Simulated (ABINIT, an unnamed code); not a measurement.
# Quasiparticle gap of Rb3Sb (Fm-3m) in ABINIT

Wanted: ground state, empty states, screening and self-energy for Rb3Sb (Fm-3m).

Calculated with ABINIT 10.8.3; LDA and many-body steps on it, plane waves.

**1. Set-up**

Symmetry: Fm-3m, No. 225, cubic system. Conventional cell: a = 8.863 Å, b = 8.863 Å, c = 8.863 Å, α = 90.00°, β = 90.00°, γ = 90.00°. Nearest to Rb lie 8 Rb at 3.84 Å. Nearest to Rb lie 4 Sb at 3.84 Å and 4 Rb at 3.84 Å. Nearest to Sb lie 8 Rb at 3.84 Å. Farther neighbours are not listed.

The cell and positions are those that the Materials Project relaxed with its own functionals (PBE, PBE+U or r2SCAN), kept fixed. Spin-orbit coupling is left out unless a step names it.

**2. Ground state**

This step: ABINIT 10.8.3; DFT, LDA, plane waves, norm-conserving pseudopotentials.

The ground-state density comes first.

Contents of run.abi:

```
acell 3*1.0 Angstrom
rprim 
  -0.000000000000 4.431586290100 4.431586290100
  4.431586290100 -0.000000000000 4.431586290100
  4.431586290100 4.431586290100 -0.000000000000
ntypat 2
znucl 37 51
natom 4
typat 1 1 1 2
xred 
  0.000000000000 -0.000000000000 0.000000000000
  0.750000000000 0.750000000000 0.750000000000
  0.250000000000 0.250000000000 0.250000000000
  0.500000000000 0.500000000000 0.500000000000
pp_dirpath "pseudos"
pseudos "Rb.upf, Sb.upf"
ecut 40
ngkpt 4 4 4
nshiftk 1
shiftk 0 0 0
kptopt 1
chksymbreak 0
nband 31
occopt 1
tolvrs 1e-10
nstep 60
prtwf 0
optforces 0
optstress 0
indata_prefix "in"
outdata_prefix "out"
tmpdata_prefix "tmp"
```

Command:

```
> OMP_NUM_THREADS=1 mpirun -n 4 abinit run.abi > log
```

Numbers of over 12 decimals in the logs are rounded to 6 here.

The log of the run:

```text
.Version 10.8.3 of ABINIT. v10.8.2 released Aug 2026.

 Symmetries : space group Fm -3 m (#225); Bravais cF (face-center cubic)
================================================================================
 Values of the parameters that define the memory need of the present run
     intxc =       0    ionmov =       0      iscf =       7    lmnmax =       6
     lnmax =       6     mgfft =      72  mpssoang =       3    mqgrid =    3001
     natom =       4  nloc_mem =       1    nspden =       1   nspinor =       1
    nsppol =       1      nsym =      48    n1xccc =    2501    ntypat =       2
    occopt =       1   xclevel =       1
-    mband =          31        mffmem =           1         mkmem =           2
       mpw =       14232          nfft =      373248          nkpt =           8
================================================================================
  Rough estimation (10% accuracy) of disk space for files :
================================================================================

--------------------------------------------------------------------------------
------------- Echo of variables that govern the present computation ------------
--------------------------------------------------------------------------------
 -outvars: echo values of preprocessed input variables --------
            acell      1.8897261259E+00  1.8897261259E+00  1.8897261259E+00 Bohr

      chksymbreak           0
             ecut      4.00000000E+01 Hartree
-          fftalg         312

              ixc       -1012
              kpt      0.00000000E+00  0.00000000E+00  0.00000000E+00
                       2.50000000E-01  0.00000000E+00  0.00000000E+00
                       5.00000000E-01  0.00000000E+00  0.00000000E+00
                       2.50000000E-01  2.50000000E-01  0.00000000E+00
                       5.00000000E-01  2.50000000E-01  0.00000000E+00
                      -2.50000000E-01  2.50000000E-01  0.00000000E+00
                       5.00000000E-01  5.00000000E-01  0.00000000E+00
                      -2.50000000E-01  5.00000000E-01  2.50000000E-01
         kptrlatt        4    0    0      0    4    0      0    0    4
          kptrlen      4.73732376E+01
P           mkmem           2
            natom           4
            nband          31
            ngfft          72      72      72
             nkpt           8
            nstep          60
             nsym          48
           ntypat           2
              occ      2.000000  2.000000  2.000000  2.000000  2.000000  2.000000
                       2.000000  2.000000  2.000000  2.000000  2.000000  2.000000
                       2.000000  2.000000  2.000000  2.000000  2.000000  2.000000
                       2.000000  2.000000  2.000000  2.000000  2.000000  2.000000
                       2.000000  0.000000  0.000000  0.000000  0.000000  0.000000
                       0.000000
        optforces           0
        optstress           0
            prtwf           0
            rprim     -0.0000000000E+00  4.4315862901E+00  4.4315862901E+00
                       4.4315862901E+00 -0.0000000000E+00  4.4315862901E+00
                       4.4315862901E+00  4.4315862901E+00 -0.0000000000E+00
          spgroup         225

           tolvrs      1.00000000E-10

             xred      0.0000000000E+00  0.0000000000E+00  0.0000000000E+00
                       7.5000000000E-01  7.5000000000E-01  7.5000000000E-01
[...]
znucl       37.00000   51.00000

================================================================================

 chkinp: Checking input parameters for consistency.

================================================================================
== DATASET  1 ==================================================================
-   mpi_nproc: 4, omp_nthreads: 1 (-1 if OMP is not activated)

--- !DatasetInfo
iteration_state: {dtset: 1, }
dimensions: {natom: 4, nkpt: 8, mband: 31, nsppol: 1, nspinor: 1, nspden: 1, mpw: 14232, }
cutoff_energies: {ecut:  40.0, pawecutdg:  -1.0, }
electrons: {nelect:   5.00000000E+01, charge:   0.00000000E+00, occopt:   1.00000000E+00, tsmear:   1.00000000E-02, }

 Real(R)+Recip(G) space primitive vectors, cartesian coordinates (Bohr,Bohr^-1):
 R(1)=  0.0000000  8.3744844  8.3744844  G(1)= -0.0597052  0.0597052  0.0597052
 R(2)=  8.3744844  0.0000000  8.3744844  G(2)=  0.0597052 -0.0597052  0.0597052
 R(3)=  8.3744844  8.3744844  0.0000000  G(3)=  0.0597052  0.0597052 -0.0597052
 Unit cell volume ucvol=  1.1746385E+03 bohr^3
 Angles (23,13,12)=  6.00000000E+01  6.00000000E+01  6.00000000E+01 degrees

 getcut: wavevector=  0.0000  0.0000  0.0000  ngfft=  72  72  72
         ecut(hartree)=     40.000   => boxcut(ratio)=   2.13533

--- Pseudopotential description ------------------------------------------------
- Rb Generated using ONCVPSP code by D. R. Hamann
- 37.00000   9.00000  180309                  znucl, zion, pspdat
12 -1012 2 -1 2226                            pspcod,pspxc,lmax,lloc,mmax
     nproj     2     2     2
  pspatm : epsatm=   34.43095479
         --- l  ekb(1:nproj) -->
[...]
pspatm: atomic psp has been read  and splines computed

- Sb Generated using ONCVPSP code by D. R. Hamann
- 51.00000  23.00000  180309                  znucl, zion, pspdat
12 -1012 2 -1 1416                            pspcod,pspxc,lmax,lloc,mmax
     nproj     2     2     2
  pspatm : epsatm=   28.31692806
         --- l  ekb(1:nproj) -->
[...]
pspatm: atomic psp has been read  and splines computed

   6.58048962E+03                                ecore*ucvol(ha*bohr**3)
--------------------------------------------------------------------------------

_setup2: Arith. and geom. avg. npw (full set) are   14186.859   14186.843

================================================================================

--- !BeginCycle
iteration_state: {dtset: 1, }
solver: {iscf: 7, nstep: 60, nline: 4, wfoptalg: 0, }
tolerances: {tolvrs: 1.00E-10, }

     iter   Etot(hartree)      deltaE(h)  residm     vres2
 ETOT  1  -332.65235908979    -3.327E+02 7.895E-01 3.389E+02
 ETOT  2  -334.14360734422    -1.491E+00 8.176E-03 9.130E+02
 ETOT  3  -334.15383146888    -1.022E-02 1.672E-03 7.128E+02
 ETOT  4  -334.18517220716    -3.134E-02 3.407E-03 3.261E+01
 ETOT  5  -334.18670781931    -1.536E-03 3.534E-04 1.307E+00
 ETOT  6  -334.18676248732    -5.467E-05 1.659E-04 7.263E-01
 ETOT  7  -334.18678274745    -2.026E-05 1.879E-04 2.675E-01
 ETOT  8  -334.18679480097    -1.205E-05 7.341E-05 4.405E-03
 ETOT  9  -334.18679500307    -2.021E-07 1.062E-04 4.101E-06
 ETOT 10  -334.18679500324    -1.697E-10 3.591E-05 1.502E-07
 ETOT 11  -334.18679500322     1.779E-11 4.528E-05 1.980E-09
 ETOT 12  -334.18679500323    -2.160E-12 6.312E-05 1.398E-10
 ETOT 13  -334.18679500324    -9.777E-12 7.528E-05 1.612E-12

 At SCF step   13       vres2   =  1.61E-12 < tolvrs=  1.00E-10 =>converged.

--- !ResultsGS
iteration_state: {dtset: 1, }
comment   : Summary of ground state results
lattice_vectors:
- [ -0.0000000,   8.3744844,   8.3744844, ]
- [  8.3744844,  -0.0000000,   8.3744844, ]
- [  8.3744844,   8.3744844,  -0.0000000, ]
lattice_lengths: [  11.84331,   11.84331,   11.84331, ]
lattice_angles: [ 60.000,  60.000,  60.000, ] # degrees, (23, 13, 12)
lattice_volume:   1.1746385E+03
convergence: {deltae: -9.777E-12, res2:  1.612E-12, residm:  7.528E-05, diffor:  0.000E+00, }
etotal    :  -3.34186795E+02
entropy   :   0.00000000E+00
fermie    :   7.85903924E-02
cartesian_stress_tensor: null
pressure_GPa: null
xred      :
- [  0.0000E+00,   0.0000E+00,   0.0000E+00, Rb]
- [  7.5000E-01,   7.5000E-01,   7.5000E-01, Rb]
- [  2.5000E-01,   2.5000E-01,   2.5000E-01, Rb]
- [  5.0000E-01,   5.0000E-01,   5.0000E-01, Sb]
cartesian_forces: null
force_length_stats: {min: null, max: null, mean: null, }

 Integrated electronic density in atomic spheres:
 ------------------------------------------------
 Atom  Sphere_radius  Integrated_density
[...]
4        2.00000         19.19134345
================================================================================

 ----iterations are completed or convergence reached----

 Mean square residual over all n,k,spin=   41.394E-08; max=  75.279E-06
 reduced coordinates (array xred) for    4 atoms
       0.000000000000      0.000000000000      0.000000000000
       0.750000000000      0.750000000000      0.750000000000
       0.250000000000      0.250000000000      0.250000000000
       0.500000000000      0.500000000000      0.500000000000
 rms dE/dt=  0.0000E+00; max dE/dt=  0.0000E+00; dE/dt below (all hartree)
    1       0.000000000000      0.000000000000      0.000000000000
    2       0.000000000000      0.000000000000      0.000000000000
    3       0.000000000000      0.000000000000      0.000000000000
    4       0.000000000000      0.000000000000      0.000000000000

 cartesian coordinates (angstrom) at end:
    1      0.000000     0.000000     0.000000
    2      6.647379     6.647379     6.647379
    3      2.215793     2.215793     2.215793
    4      4.431586     4.431586     4.431586
 length scales=  1.889726125908  1.889726125908  1.889726125908 bohr
              =  1.000000000000  1.000000000000  1.000000000000 angstroms
 prteigrs : about to open file out_EIG
 Fermi (or HOMO) energy (hartree) =   0.07859   Average Vxc (hartree)=  -0.30182
 Eigenvalues (hartree) for nkpt=   8  k points:
 kpt#   1, nband= 31, wtk=  0.01563, kpt=  0.0000  0.0000  0.0000 (reduced coord)
  -5.13443   -3.41085   -3.41085   -3.41085   -0.96369   -0.92884   -0.92808   -0.90954
  -0.90954   -0.90954   -0.90940   -0.90940   -0.38081   -0.38081   -0.38081   -0.34861
  -0.34861   -0.34861   -0.34145   -0.34145   -0.34145   -0.19029    0.07250    0.07250
   0.07250    0.08867    0.15832    0.15832    0.20794    0.20794    0.20794
 prteigrs : prtvol=0 or 1, do not print more k-points.

--- !EnergyTerms
iteration_state     : {dtset: 1, }
comment             : Components of total free energy in Hartree
kinetic             :  1.07234498789243E+02
hartree             :  1.23416526817607E+02
xc                  : -5.54838735554207E+01
Ewald energy        : -1.51980398502404E+02
psp_core            :  5.60214029188946E+00
local_psp           : -3.49279474698579E+02
non_local_psp       : -1.36962141455734E+01
total_energy        : -3.34186795003236E+02
total_energy_eV     : -9.09368595713954E+03
band_energy         : -5.18977770812932E+01

== END DATASET(S) ==============================================================
================================================================================

 -outvars: echo values of variables after computation  --------
           etotal     -3.3418679500E+02
            nband          31
             nkpt           8
          spgroup         225
 [... the other variables as echoed above ...]

 Calculation completed.
```

The job ended after 80 s (4 MPI ranks of Intel Xeon Platinum 8259CL at 2.50GHz (Skylake/Cascade Lake), shared host; peak memory 0.68 GiB; 5.3 min of CPU time).

Numbers from this step:

```
total energy               : -9093.6860 eV
gap                        : 0.2743 eV
k of the valence top       : 0.5, 0.5, 0
k of the conduction bottom : 0, 0, 0
least direct gap           : 0.4400 eV
```

The gap is indirect, with the least direct gap 0.17 eV higher.

(Part 1 of 3 ends here.)

[Paths, hosts, dates, memory and timing lines, banners, echoed tables and standing remarks are left out of the program output.]

[Logs are printed without paths, hosts, clocks, repeated set-up lines and the standing remarks that a program may print on its own settings, such as how far it seeks lower states.]

[Runs of the session that timed out or met a known fault of the program may be left out.]

[Hosts, paths, dates, database ids (printed as entryN), source tags and the programs' standing remarks are cut or masked in the printed files.]

[G0W0 gaps are taken among the corrected bands and points alone; a level outside them can change the order at an edge.]

[Where the unnamed code stands beside ABINIT at settings called matched, ABINIT's density can come from a denser mesh and the files from another edition; pairs whose starting gaps differed by over 0.03 eV were left out, so agreement reads better than it is.]
